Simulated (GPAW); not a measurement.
# The Se K excitation threshold of MgSe (P6_3mc) under uniform strain

For each volume the threshold was computed as E(hole) − E(ground) plus the lowest empty eigenvalue of the hole cell (GPAW, LDA, 12-atom cell, total energies on 2×2×2 k points, the eigenvalue on 2×2×2, hole spin-paired). The values are raw; only their change is used. The threshold is the spectrum's zero, where absorption may be weak, not the visible edge.

| volume | ln(V/V₀) | threshold (eV) |
| --- | --- | --- |
| V × 0.91 | -0.09431 | 12671.684 |
| V × 0.97 | -0.03046 | 12671.401 |
| V × 1 | +0.00000 | ? |
| V × 1.03 | +0.02956 | 12671.147 |

**Question.** Fit a straight line in ln(V/V₀), give its slope, and predict the threshold at V × 1.

The means of the given rows are x̄ = -0.03174 and Ē = 12671.411 eV. Σ(x − x̄)(E − Ē) = -0.03328 and Σ(x − x̄)² = 0.007674, so the slope is -4.34 eV, and the line passes the given rows within 0.004 eV. At x = +0.00000 it gives 12671.411 + (-4.34) × (+0.03174) = 12671.273 eV. The run gives 12671.271 eV, a miss of +0.002 eV over a total move of -0.537 eV. The slope is the clamped-ion volume deformation potential of the lowest empty level of the hole cell on this mesh (the hole may pull it below the band edge) against the Se 1s level, with the hole's relaxation included: the threshold falls by 0.043 eV for 1 % of expansion. The charged cell's image error also scales with the cell's size and isn't taken out.

Wall times in the study that this comes from, which may hold more runs than are used here (GPAW, LDA, MgSe, cutoff 430 eV), all on 2 MPI ranks of Arm Neoverse V2, shared host:

| run | atoms | k-mesh | spectrum's k-mesh | empty bands | core hole | wall time |
| --- | --- | --- | --- | --- | --- | --- |
| SCF | 4 | 7×7×4 | – | – | – | 43 s |
| core-level spectrum | 12 | 2×2×2 | 2×2×2 | 190 | FCH | 3.7 min |
| core-level spectrum | 12 | 2×2×2 | 2×2×2 | 173 | FCH | 3.2 min |
| core-level spectrum | 12 | 2×2×2 | 2×2×2 | 184 | FCH | 3.6 min |
| core-level spectrum | 12 | 2×2×2 | 2×2×2 | 196 | FCH | 4 min |

[Hosts, paths, dates, database ids (printed as entryN), source tags and the programs' standing remarks are cut or masked in the printed files.]

[Lists of maxima count a maximum above −3 eV only where it reaches 4 % of the highest in the window and stands out from its surroundings by 2 % of it (1.5 % where it reaches 55 %); shoulders and weaker maxima are passed over, and of the rest the first, up to two pre-edge ones and the few strongest are named.]
